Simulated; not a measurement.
**V_K (site 2) (−1) in a 60-atom cell of K3YF6 (P2_1/c)**

One charge state (−1) of a vacancy in K3YF6 (P2_1/c), run in a cell of 60 host atoms with 1 K taken out.

Method: plane-wave PAW DFT, PBEsol; relaxation and single points of a defect supercell at fixed charge in a uniform background.

**1. The starting structure**

The cell holds 59 atoms: 17 K, 6 Y and 36 F. Its edges and angles: a = 14.166 Å, b = 9.071 Å, c = 10.839 Å, α = 67.1°, β = 120.0°, γ = 106.3°. It derives from K3YF6 (space group P2_1/c). Nearest the centre at fractional (0.425, 0.128, 0.742): F34 at 2.62 Å, F54 at 2.64 Å, F37 at 2.64 Å, F31 at 2.67 Å, F40 at 2.83 Å, F58 at 3.01 Å, F49 at 3.11 Å, F43 at 3.47 Å. The cell carries charge −1.

Coordinates:

```xyz
59
Lattice="12.5641 6.5432 -0.0336 -6.2821 6.5432 0.0168 -6.0781 0.0000 8.9747" Properties=species:S:1:pos:R:3 pbc="T T T"
K    -9.1487    6.8906    6.8140
K    -2.8666    6.8906    6.7972
K     3.4154    6.8906    6.7804
K    -6.2504    3.6190    6.6648
K     0.0316   10.1622    6.6480
K    -3.2114    6.1959    2.1775
K     3.0706    6.1959    2.1607
K     9.3527    6.1959    2.1439
K     0.1724    2.9243    2.3099
K     0.1724    9.4675    2.3099
K     6.4544    9.4675    2.2931
K    -6.1801    6.5432    4.4957
K     0.1020    6.5432    4.4789
K     6.3841    6.5432    4.4621
K    -3.1410    3.2716    0.0084
K     3.1410    3.2716   -0.0084
K     3.1410    9.8149   -0.0084
Y    -3.0390    3.2716    4.4873
Y     3.2430    3.2716    4.4705
Y     3.2430    9.8149    4.4705
Y     0.0000    0.0000    0.0000
Y     0.0000    6.5432    0.0000
Y     6.2821    6.5432   -0.0168
F    -0.7092    0.4224    2.0048
F    -0.7092    6.9657    2.0048
F     5.5728    6.9657    1.9880
F    -2.3298    3.6941    2.4825
F     3.9522    3.6941    2.4658
F     3.9522   10.2373    2.4658
F    -5.3688    6.1208    6.9699
F     0.9132    6.1208    6.9531
F     0.9132   12.6641    6.9531
F    -3.7482    2.8492    6.4921
F    -3.7482    9.3924    6.4921
F     2.5338    9.3924    6.4753
F    -7.1741    1.7454    8.2812
F    -7.1741    8.2887    8.2812
F    -0.8920    8.2887    8.2644
F    -8.2251    5.0171    5.1976
F    -1.9430    5.0171    5.1808
F     4.3390    5.0171    5.1640
F     1.0960    4.7978    0.6935
F     7.3781    4.7978    0.6767
F     7.3781   11.3411    0.6767
F    -4.1350    8.0694    3.7938
F     2.1470    8.0694    3.7771
F     8.4291    8.0694    3.7603
F    -4.7985    4.4427    4.0430
F     1.4836    4.4427    4.0262
F     1.4836   10.9860    4.0262
F     1.7594    1.1711    0.4443
F     1.7594    7.7143    0.4443
F     8.0415    7.7143    0.4275
F    -1.2796    2.1005    4.9317
F    -1.2796    8.6438    4.9317
F     5.0025    8.6438    4.9149
F    -7.8375    5.3722    8.5303
F    -1.5554    5.3722    8.5135
F    -1.5554   11.9154    8.5135
```

Screening for the image-charge correction: ε∞ = (2.04, 2.03, 2.02), ε0 = principal values (6.99, 8.32, 23.13), computed on the host (DFPT, PBEsol).

The cell's shortest repeat is 9.1 Å.

**2. Geometry, PBEsol**

Each atom starts 0.05 Å or so off its site in a random direction. Forces are taken at one point at (¼, ¼, ¼). The cell holds 1 electron more than the neutral one, with a uniform background that keeps it neutral on the whole.

The input, qm1.relax/input.yaml:

```yaml
crystal:
  lattice:
    - [12.56411558, 6.54324948, -0.03358046]
    - [-6.28205779, 6.54324948, 0.01679023]
    - [-6.07805911, 0.0, 8.9746594]
  atoms:
    - { symbol: K, position: [0.11001549, 0.94307041, 0.75789409] }
    - { symbol: K, position: [0.44334882, 0.60973708, 0.75789409] }
    - { symbol: K, position: [0.77668215, 0.27640374, 0.75789409] }
    - { symbol: K, position: [0.09204178, 0.46104412, 0.74210591] }
    - { symbol: K, position: [0.42537511, 0.12771078, 0.74210591] }
    - { symbol: K, position: [0.75870844, 0.79437745, 0.74210591] }
    - { symbol: K, position: [0.22331785, 0.72359626, 0.24210591] }
    - { symbol: K, position: [0.55665118, 0.39026292, 0.24210591] }
    - { symbol: K, position: [0.88998451, 0.05692959, 0.24210591] }
    - { symbol: K, position: [0.24129156, 0.20562255, 0.25789409] }
    - { symbol: K, position: [0.57462489, 0.87228922, 0.25789409] }
    - { symbol: K, position: [0.90795822, 0.53895588, 0.25789409] }
    - { symbol: K, position: [0.16666667, 0.83333333, 0.5] }
    - { symbol: K, position: [0.5, 0.5, 0.5] }
    - { symbol: K, position: [0.83333333, 0.16666667, 0.5] }
    - { symbol: K, position: [0.0, 0.5, 0.0] }
    - { symbol: K, position: [0.33333333, 0.16666667, 0.0] }
    - { symbol: K, position: [0.66666667, 0.83333333, 0.0] }
    - { symbol: "Y", position: [0.16666667, 0.33333333, 0.5] }
    - { symbol: "Y", position: [0.5, 0.0, 0.5] }
    - { symbol: "Y", position: [0.83333333, 0.66666667, 0.5] }
    - { symbol: "Y", position: [0.0, 0.0, 0.0] }
    - { symbol: "Y", position: [0.33333333, 0.66666667, 0.0] }
    - { symbol: "Y", position: [0.66666667, 0.33333333, 0.0] }
    - { symbol: F, position: [0.05599395, 0.00856767, 0.22357624] }
    - { symbol: F, position: [0.38932728, 0.67523434, 0.22357624] }
    - { symbol: F, position: [0.72266062, 0.341901, 0.22357624] }
    - { symbol: F, position: [0.1537138, 0.41084782, 0.27642376] }
    - { symbol: F, position: [0.48704713, 0.07751449, 0.27642376] }
    - { symbol: F, position: [0.82038046, 0.74418116, 0.27642376] }
    - { symbol: F, position: [0.27733938, 0.658099, 0.77642376] }
    - { symbol: F, position: [0.61067272, 0.32476566, 0.77642376] }
    - { symbol: F, position: [0.94400605, 0.99143233, 0.77642376] }
    - { symbol: F, position: [0.17961954, 0.25581884, 0.72357624] }
    - { symbol: F, position: [0.51295287, 0.92248551, 0.72357624] }
    - { symbol: F, position: [0.8462862, 0.58915218, 0.72357624] }
    - { symbol: F, position: [0.00569219, 0.26106281, 0.92226155] }
    - { symbol: F, position: [0.33902552, 0.92772948, 0.92226155] }
    - { symbol: F, position: [0.67235886, 0.59439615, 0.92226155] }
    - { symbol: F, position: [0.00547781, 0.76127719, 0.57773845] }
    - { symbol: F, position: [0.33881114, 0.42794386, 0.57773845] }
    - { symbol: F, position: [0.67214448, 0.09461053, 0.57773845] }
    - { symbol: F, position: [0.32764114, 0.40560385, 0.07773845] }
    - { symbol: F, position: [0.66097447, 0.07227052, 0.07773845] }
    - { symbol: F, position: [0.99430781, 0.73893719, 0.07773845] }
    - { symbol: F, position: [0.32785552, 0.90538947, 0.42226155] }
    - { symbol: F, position: [0.66118886, 0.57205614, 0.42226155] }
    - { symbol: F, position: [0.99452219, 0.23872281, 0.42226155] }
    - { symbol: F, position: [0.11680305, 0.56217338, 0.44987684] }
    - { symbol: F, position: [0.45013638, 0.22884005, 0.44987684] }
    - { symbol: F, position: [0.78346972, 0.89550672, 0.44987684] }
    - { symbol: F, position: [0.16918124, 0.00979519, 0.05012316] }
    - { symbol: F, position: [0.50251457, 0.67646186, 0.05012316] }
    - { symbol: F, position: [0.83584791, 0.34312853, 0.05012316] }
    - { symbol: F, position: [0.21653028, 0.10449328, 0.55012316] }
    - { symbol: F, position: [0.54986362, 0.77115995, 0.55012316] }
    - { symbol: F, position: [0.88319695, 0.43782662, 0.55012316] }
    - { symbol: F, position: [0.16415209, 0.65687147, 0.94987684] }
    - { symbol: F, position: [0.49748543, 0.32353814, 0.94987684] }
    - { symbol: F, position: [0.83081876, 0.99020481, 0.94987684] }
  supercell: [1, 1, 1]
  defects: [{ vacancy: 4 }]
total_charge: -1
basis:
  ecutwfc: 420
  xc_grid: 2
hamiltonian:
  xc: pbesol
kpoints:
  mp_grid: { grid: [1, 1, 1], shift: [0.25, 0.25, 0.25] }
scf:
  occupations: { method: fixed }
  max_iter: 80
output:
  forces: true
  charged_corrections:
    epsilon: [2.04, 2.03, 2.02]
    static_epsilon: [[8.87, 0.0, -5.17], [0.0, 8.32, 0.0], [-5.17, 0.0, 21.25]]
relax:
  f_tol: 0.02
  max_steps: 80
  random_displacement: { amplitude: 0.05, seed: 9682 }
checkpoint:
  write: "../qm1.relax.run"
  compress: false
  write_wavefunctions: true
  write_every: 100000
```

Run with:

```console
> dft run input.yaml --threads 4 --pin off --max-ram 7536MiB --backend cpu --events-out ev --progress --plain --runs-dir out
```

Numbers of over 12 decimals in the logs are rounded to 6 here.

The log of the run:

```text
[... repeated set-up lines and file paths are left out, and long positions are rounded to six places ...]
Engine: dft, x86_64-unknown-linux-gnu
Pseudopotentials: kind: paw
Pseudopotential: K, paw, valence charge 9, recommended cutoff 420 eV (normal), K.paw
Pseudopotential: Y, paw, valence charge 11, recommended cutoff 420 eV (normal), Y.paw
Pseudopotential: F, paw, valence charge 7, recommended cutoff 420 eV (normal), F.paw
Functional definition: PBEsol
  exchange = pbesol_x
  correlation = pbesol_c
Crystal: 59 atoms, lattice volume = 1104.709 Å³
Basis set: ecut = 420 eV, 21597 PW (Γ), exchange–correlation on 192×128×150 points (8 copies of the dense FFT grid, shifted against one another)
Bands: 295, of which v1, the nominal top of the filled ones, is band 236 counted from 1 (235 counted from 0)
Symmetry: 1 space group operations
k-points: 1
Non-local potential: K, projectors of the file, l = 0: 3, l = 1: 2, l = 2: 2
Non-local potential: Y, projectors of the file, l = 0: 3, l = 1: 2, l = 2: 2, l = 3: 1
Non-local potential: F, projectors of the file, l = 0: 2, l = 1: 2, l = 2: 1
PAW form: soft (Blöchl's): semilocal exchange-correlation on the pseudo side does not see the compensation charge
PAW frozen core: K, regenerated for the run's functional, and the local potential with it (the file was generated under x = pbe(κ = 0.804, μ = 0.219515), c = pbe(β = 0.066725))
PAW frozen core: Y, regenerated for the run's functional, and the local potential with it (the file was generated under x = pbe(κ = 0.804, μ = 0.219515), c = pbe(β = 0.066725))
PAW frozen core: F, regenerated for the run's functional, and the local potential with it (the file was generated under x = pbe(κ = 0.804, μ = 0.219515), c = pbe(β = 0.066725))
PAW one-centre angular grid: K, 110 points (default); XC on 64 Gauss nodes
PAW one-centre angular grid: Y, 590 points (default); XC on 64 Gauss nodes
PAW one-centre angular grid: F, 110 points (default); XC on 64 Gauss nodes
Initial density: superposition of atomic densities (neutral atoms scaled as one to the charged cell's electrons: chi_scale 0, normalization atom), corrected by the library's trained network
Initial wavefunctions: pseudopotential atomic-orbital guess
Functional: x = pbesol(κ = 0.804, μ = 0.123457), c = pbesol(β = 0.046)
SCF iter   1: F=—  HF=-77450.291791 eV  |F-HF|=—  |Δ(HF+E_count)|=         —  Δρ=1.57e-2  dr2=1.72e0  ethr=1.77e-3  ⟨swp⟩=5.0  Hψ=845  notcnv=0  defer=57
preconditioner: auto → Resta (q_TF=auto, 2.368 Å⁻¹)  ε∞=2.9  [insulator: Δε(μ)=5.928 eV  Ē_g=16.575 eV  n_scr=250 (ndim 8)  ℏωp=23.1 eV  f_vac=0.191  ε∞_Penn≈2.9]
SCF iter   2: F=—  HF=-77449.833222 eV  |F-HF|=—  |Δ(HF+E_count)|=   4.59e-1  Δρ=3.95e-3  dr2=1.03e-1  ethr=3.65e-4  ⟨swp⟩=2.0  Hψ=513  notcnv=0  defer=57
SCF iter   3: F=—  HF=-77449.810218 eV  |F-HF|=—  |Δ(HF+E_count)|=   2.30e-2  Δρ=1.07e-3  dr2=1.42e-2  ethr=2.18e-5  ⟨swp⟩=2.0  Hψ=352  notcnv=0  defer=57
SCF iter   4: F=—  HF=-77449.810476 eV  |F-HF|=—  |Δ(HF+E_count)|=   2.58e-4  Δρ=2.88e-4  dr2=9.42e-4  ethr=3.00e-6  ⟨swp⟩=2.0  Hψ=480  notcnv=0  defer=57
SCF iter   5: F=—  HF=-77449.810711 eV  |F-HF|=—  |Δ(HF+E_count)|=   2.35e-4  Δρ=2.56e-4  dr2=4.60e-4  ethr=2.00e-7  ⟨swp⟩=2.0  Hψ=510  notcnv=0  defer=57
SCF iter   6: F=—  HF=-77449.810682 eV  |F-HF|=—  |Δ(HF+E_count)|=   2.88e-5  Δρ=3.58e-5  dr2=1.37e-5  ethr=9.75e-8  ⟨swp⟩=2.0  Hψ=445  notcnv=0  defer=57
SCF iter   7: F=-77449.810718 eV  HF=-77449.810716 eV  |F-HF|=1.82e-6  |Δ(HF+E_count)|=   3.39e-5  Δρ=1.20e-5  dr2=1.52e-6  ethr=2.12e-9  ⟨swp⟩=3.0  Hψ=765  notcnv=0
SCF 1 converged in 7 iterations: F = -77449.810718 eV  dr2 = 1.52e-6
  greatest PAW one-centre occupation: 0.993 electrons in one spin orbital (limit 2), on the Y atom at site 19 (counted from 0), in its partial waves of l = 0
relax step   1: F+E_penalty+E_count = -77449.81071760 eV  Δ(F+E_penalty+E_count) = +0.000e0 eV  max|allowed force component| = 2.122e0 eV/Å  Δτ_max = 0.0000 Å  (7 SCF iters, dr2 threshold 1.00e-5 eV, accepted)
[... the SCF cycles and remarks between the steps are left out from here to the last step ...]
relax step   2: F+E_penalty+E_count = -77450.86664750 eV  Δ(F+E_penalty+E_count) = -1.056e0 eV  max|allowed force component| = 4.072e-1 eV/Å  Δτ_max = 0.1948 Å  (7 SCF iters, dr2 threshold 1.00e-4 eV, accepted)
relax step   3: F+E_penalty+E_count = -77451.04043386 eV  Δ(F+E_penalty+E_count) = -1.738e-1 eV  max|allowed force component| = 1.304e-1 eV/Å  Δτ_max = 0.2000 Å  (7 SCF iters, dr2 threshold 1.04e-5 eV, accepted)
relax step   4: F+E_penalty+E_count = -77451.05869630 eV  Δ(F+E_penalty+E_count) = -1.826e-2 eV  max|allowed force component| = 3.640e-2 eV/Å  Δτ_max = 0.1045 Å  (8 SCF iters, dr2 threshold 1.06e-6 eV, accepted)
relax step   5: F+E_penalty+E_count = -77451.06006463 eV  Δ(F+E_penalty+E_count) = -1.368e-3 eV  max|allowed force component| = 2.992e-2 eV/Å  Δτ_max = 0.0299 Å  (7 SCF iters, accepted)
SCF iter   1: F=—  HF=-77451.062558 eV  |F-HF|=—  |Δ(HF+E_count)|=         —  Δρ=8.13e-4  dr2=4.32e-3  ethr=8.13e-6  ⟨swp⟩=5.0  Hψ=634  notcnv=0  defer=57
SCF iter   2: F=—  HF=-77451.061210 eV  |F-HF|=—  |Δ(HF+E_count)|=   1.35e-3  Δρ=3.54e-4  dr2=6.99e-4  ethr=9.14e-7  ⟨swp⟩=2.0  Hψ=472  notcnv=0  defer=57
SCF iter   3: F=—  HF=-77451.061050 eV  |F-HF|=—  |Δ(HF+E_count)|=   1.60e-4  Δρ=6.79e-5  dr2=2.30e-5  ethr=1.48e-7  ⟨swp⟩=3.0  Hψ=437  notcnv=0  defer=55
SCF iter   4: F=—  HF=-77451.060553 eV  |F-HF|=—  |Δ(HF+E_count)|=   4.97e-4  Δρ=3.77e-5  dr2=9.91e-6  ethr=4.88e-9  ⟨swp⟩=2.0  Hψ=464  notcnv=0  defer=55
SCF iter   5: F=—  HF=-77451.060551 eV  |F-HF|=—  |Δ(HF+E_count)|=   1.72e-6  Δρ=7.23e-6  dr2=6.61e-7  ethr=2.10e-9  ⟨swp⟩=2.0  Hψ=452  notcnv=0  defer=55
SCF iter   6: F=-77451.060552 eV  HF=-77451.060552 eV  |F-HF|=4.79e-8  |Δ(HF+E_count)|=   3.02e-7  Δρ=1.87e-6  dr2=4.16e-8  ethr=2.12e-11  ⟨swp⟩=4.0  Hψ=856  notcnv=0
SCF 6 converged in 6 iterations: F = -77451.060552 eV  dr2 = 4.16e-8
relax step   6: F+E_penalty+E_count = -77451.06055165 eV  Δ(F+E_penalty+E_count) = -4.870e-4 eV  max|allowed force component| = 2.339e-3 eV/Å  Δτ_max = 0.0145 Å  (6 SCF iters, accepted)
NSCF: frozen V_eff on 1 k-points
the band table was solved once a step of the walk had ended and its energy, with any forces and stress, was formed, with the checks that follow a solve (1264 applications of the Hamiltonian). They found nothing against the state; [...]
SCF converged after 6 iterations
Free energy (F): -77451.060552 eV
Harris-Foulkes:  -77451.060552 eV  (|F-HF|=4.79e-8)
Internal energy: -77451.060552 eV  (E = F + TS)
E sigma→0 (E₀):  -77451.060552 eV
Fermi energy:    0.747602 eV
--- Per-component energies (eV) ---
  E_band       = -4059.066427
  E_kinetic    = 13606.588559
  E_local      = -38423.877616  (includes V_loc(G=0)·N_el)
  E_nonlocal   = 3191.736521
  E_hartree    = 14213.151310
  E_xc         = -6164.035659
  E_vxc        = -7665.331923  (∫ρ·V_xc dr)
  E_paw        = -36561.447171  (= ΣΔE_a)
  E_vpaw       = -3194.559552  (= ΣTr[D̂ρ^β])
  E_aug_tail   = 0.073072  (compensation charges beyond the density's cutoff)
  E_ewald      = -27317.504186
  E_core_change = 4.254619  (= ΣΔE_core)
  E_smearing   = -0.000000  (= −TS)
  E_closure    = 0.000000  (closes the sum)
  E_deformation_potential = -11.953583  (in the stress; not in F)
  Σ components = -77451.060552   (vs F -77451.060552, Δ=0.00e0)
--- Forces (eV/Å), atoms counted from 1 ---
  atom   1  K     -0.00015730    -0.00003672     0.00021086
  atom   2  K      0.00042679     0.00058449    -0.00005440
  [... 10 atoms left out ...]
  atom  13  K      0.00130992     0.00061916    -0.00016571
  [... 9 atoms left out ...]
  atom  23  Y      0.00073213    -0.00010905     0.00006629
  [... 7 atoms left out ...]
  atom  31  F     -0.00009805    -0.00008996    -0.00025221
  [... 2 atoms left out ...]
  atom  34  F      0.00134297     0.00091088    -0.00182852
  [... 2 atoms left out ...]
  atom  37  F      0.00034116    -0.00028048     0.00027775
  [... 2 atoms left out ...]
  atom  40  F      0.00045589     0.00034008     0.00028584
  [... 2 atoms left out ...]
  atom  43  F     -0.00000388    -0.00046737    -0.00072697
  [... 5 atoms left out ...]
  atom  49  F     -0.00086993     0.00019394    -0.00001447
  [... 4 atoms left out ...]
  atom  54  F     -0.00020538    -0.00032528     0.00052358
  [... 3 atoms left out ...]
  atom  58  F     -0.00125069    -0.00054344    -0.00126942
  [... 1 atom left out ...]
  max |Σ_I F_I| component: 1.75e-5 eV/Å
--- Charged-cell corrections in eV (Makov–Payne, q = -1.000 e, ε = [[8.870, 0.000, -5.170], [0.000, 8.320, 0.000], [-5.170, 0.000, 21.250]]) ---
  F (periodic)     = -77451.060552  (uncorrected; the corrections below are reported, never added to it)
  E_corr1          = +0.161852  (monopole, q²α_M/2ε̄L, of the cell on which ε is isotropic)
  F Makov-Payne    = -77450.898699  (F + E_corr1; no measured alignment; for a localised charge, not one spread in a band: unchecked)
  no potential alignment in this run, which stands beside a crystal: run the host's input off dft write-host-input, and read the two finished runs by dft place-levels (neither reads a slab, a wire or a sheet, whose cell leaves a vacuum)
--- Band table (eV) ---
  k-point 0: bands = ["-37.0817", "-37.0652", "-36.9710", "-36.9648", [... 287 left out ...] "11.5531", "11.6065", "11.6431", "11.6669"]
--- Relaxed structure (6 steps of the walk, 6 accepted, 0 SCFs on fresh bases) ---
  F+E_penalty+E_count = -77451.06055165 eV   max|allowed force component| = 2.339e-3 eV/Å
  atoms:
    - { symbol: K, position: [0.113497, 0.943387, 0.754823] }
    - { symbol: K, position: [0.442854, 0.609833, 0.760505] }
    [... 10 atoms left out ...]
    - { symbol: K, position: [0.496286, 0.485189, 0.507916] }
    [... 9 atoms left out ...]
    - { symbol: Y, position: [0.667271, 0.330078, 0.005053] }
    [... 7 atoms left out ...]
    - { symbol: F, position: [0.621578, 0.344525, 0.780547] }
    [... 2 atoms left out ...]
    - { symbol: F, position: [0.535407, 0.898418, 0.723703] }
    [... 2 atoms left out ...]
    - { symbol: F, position: [0.323925, 0.911835, 0.937668] }
    [... 2 atoms left out ...]
    - { symbol: F, position: [0.324964, 0.478097, 0.546207] }
    [... 2 atoms left out ...]
    - { symbol: F, position: [0.668460, 0.070638, 0.091032] }
    [... 5 atoms left out ...]
    - { symbol: F, position: [0.456385, 0.237654, 0.426165] }
    [... 4 atoms left out ...]
    - { symbol: F, position: [0.199292, 0.108509, 0.532901] }
    [... 3 atoms left out ...]
    - { symbol: F, position: [0.506343, 0.346278, 0.970201] }
    [... 1 atom left out ...]
```

It took 41 s on 4 threads of Intel Xeon 6975P-C (Granite Rapids), shared host; peak memory 2.1 GiB; 2.4 min of CPU time.

Relaxation path:

```tsv
step	energy less that of the first step (eV)	largest force component (eV/Å)
1	0.0000	2.1222
2	-1.0559	0.4072
3	-1.2297	0.1304
4	-1.2480	0.0364
5	-1.2493	0.0299
6	-1.2498	0.0023
```

The atoms that moved most (Å, from the sites as typed, ahead of the random displacement, the mean shift of all atoms taken out):

```tsv
atom	dx	dy	dz	length
F40	-0.300	0.237	-0.278	0.473
F34	0.430	-0.011	0.003	0.430
F58	-0.158	0.206	0.186	0.319
F37	-0.187	-0.203	0.142	0.310
F49	0.164	0.098	-0.210	0.284
F55	0.144	0.071	-0.233	0.283
F38	0.090	0.099	0.180	0.224
F54	-0.140	-0.087	-0.151	0.223
```

The largest force component ends at 0.0023 eV/Å, within the tolerance of 0.02 eV/Å. The energy fell by 1.25 eV, counted from the randomly displaced start.

Neighbours of the ideal centre at the end:

```tsv
atom	distance (Å)
F54	2.859
F31	2.859
F37	2.935
F34	3.042
F40	3.301
F58	3.327
F49	3.392
K13	3.502
```

(Continued in part 2 of 2.)

[Logs are printed without paths, hosts, clocks, repeated set-up lines and the standing remarks that a program may print on its own settings, such as how far it seeks lower states.]

[Hosts, paths, dates, database ids (printed as entryN), source tags and the programs' standing remarks are cut or masked in the printed files.]

[A defect's name tells the site on which it was built; relaxed atoms can leave that site.]

[For some hosts the program warned that the k-mesh of the response run may be too coarse for force constants and the static dielectric constant; such warnings are not shown here.]
